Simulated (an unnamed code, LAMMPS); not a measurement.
**What do other settings change for aqueous Rb+ and HSO4-, 2.0 mol of salt per kg of water at 360 K (182 atoms)?**

Density of this cell: 1.24 g/cm³. The cell holds 182 atoms: 64 O, 2 S, 114 H and 2 Rb. Its edges and angles: a = 12.267 Å, b = 12.267 Å, c = 12.267 Å, α = 90.0°, β = 90.0°, γ = 90.0°. 56 H2O, 2 Rb+, 2 HSO4- placed at random, at 1.24 g/cm³; overlaps pushed apart, then 10 ps at 420 K with Joung-Cheatham ions (J. Phys. Chem. B 112, 9020 (2008)); MMFF94 bonds, angles, torsions, charges and radii (Halgren, J. Comput. Chem. 17, 490 (1996)) in harmonic and 12-6 forms; SPC/E water (Berendsen, Grigera and Straatsma, J. Phys. Chem. 91, 6269 (1987)). Snapshot after 20 ps at 360 K and fixed volume.

Geometry: as in the input.

Reference run: Kohn-Sham DFT, PBE+D3(BJ), PAW (set soft_2), plane waves (unnamed code), cutoff 420 eV, Γ point, gaussian smearing of 0.05 eV.

- r.m.s. force component: 0.6196 eV/Å
- pressure: -1.176 GPa
- gap (highest filled to lowest empty level): 3.829 eV
- SCF cycles: 9
- time: 49 s on 4 threads of Arm Neoverse V1, shared host

**Question.** The same geometry is run again with each of these changes. How far do the results move, and how long does each run take?
- own harder PAW set (930 eV)
- k-mesh 2×2×2
- functional LDA (no dispersion)
- cutoff 600 eV
- functional PBEsol+D3(BJ)
- cutoff 200 eV
- hamiltonian.pseudopotentials.accuracy = "standard", hamiltonian.pseudopotentials.kind = "nc", hamiltonian.xc = "revpbe", scf.occupations.method = "tetrahedron_uncorrected" and scf.occupations.width removed

Each row is set against the plane-wave reference (Kohn-Sham DFT, PBE+D3(BJ), PAW (set soft_2), plane waves; r.m.s. force component 0.620 eV/Å). Energies are set beside the reference only for runs with its functional, potentials and electron count. The program adds a Pulay correction for the finite basis to its stress, so pressure follows the cutoff otherwise than in a code without one. Times are for 4 threads of Arm Neoverse V1, shared host. The reference's time includes grids, which some other runs skip.

| run | Δ force, r.m.s. (meV/Å) | share of r.m.s. force (%) | Δ energy (meV/atom) | Δ pressure (GPa) | Δ gap (eV) | cycles | time | host memory (GiB) |
| --- | --- | --- | --- | --- | --- | --- | --- | --- |
| reference | - | - | - | - | - | 9 | 49 s | 2.6 |
| own harder PAW set (930 eV) | 11.8 | 1.90 | - | -0.0606 | 0.0053 | 12 | 2.9 min | 8.1 |
| k-mesh 2×2×2 | 0.747 | 0.120 | 0.0521 | -0.0033 | 0.001 | 9 | 6.4 min | 12 |
| functional LDA (no dispersion) | 196 | 31.6 | - | -1.49 | -0.251 | 10 | 41 s | 2.4 |
| cutoff 600 eV | 8.38 | 1.35 | -4.61 | -0.0542 | 6.0e-4 | 9 | 62 s | 3.9 |
| functional PBEsol+D3(BJ) | 110 | 17.7 | - | -0.537 | -0.0129 | 10 | 39 s | 2.6 |
| cutoff 200 eV | 586 | 94.6 | 2391 | -3.06 | -0.409 | 11 | 19 s | 1.1 |
| hamiltonian.pseudopotentials.accuracy = "standard", hamiltonian.pseudopotentials.kind = "nc", hamiltonian.xc = "revpbe", scf.occupations.method = "tetrahedron_uncorrected" and scf.occupations.width removed | 172 | 27.7 | - | -0.640 | 0.215 | 11 | 2.8 min | 8.6 |

Among the changes of functional, dispersion, potentials or spin set against this reference that can be judged, functional LDA (no dispersion) moves the forces most, by 196 meV/Å r.m.s. (32 %). Left aside here: hamiltonian.pseudopotentials.accuracy = "standard", hamiltonian.pseudopotentials.kind = "nc", hamiltonian.xc = "revpbe", scf.occupations.method = "tetrahedron_uncorrected" and scf.occupations.width removed (172 meV/Å). Among numerical settings the force difference runs from 0.75 meV/Å (k-mesh 2×2×2) to 586 meV/Å (cutoff 200 eV). The tighter setting cutoff 600 eV moves forces by 1.4 %, so the reference isn't converged in that respect. 

[Hosts, paths, dates, database ids (printed as entryN), source tags and the programs' standing remarks are cut or masked in the printed files.]

[The MMFF94 radii named for the starting cell were scaled by 0.96; in molecules described by MMFF94, hydrogen bound to N, O or S took a small fixed 12-6 site in their place.]
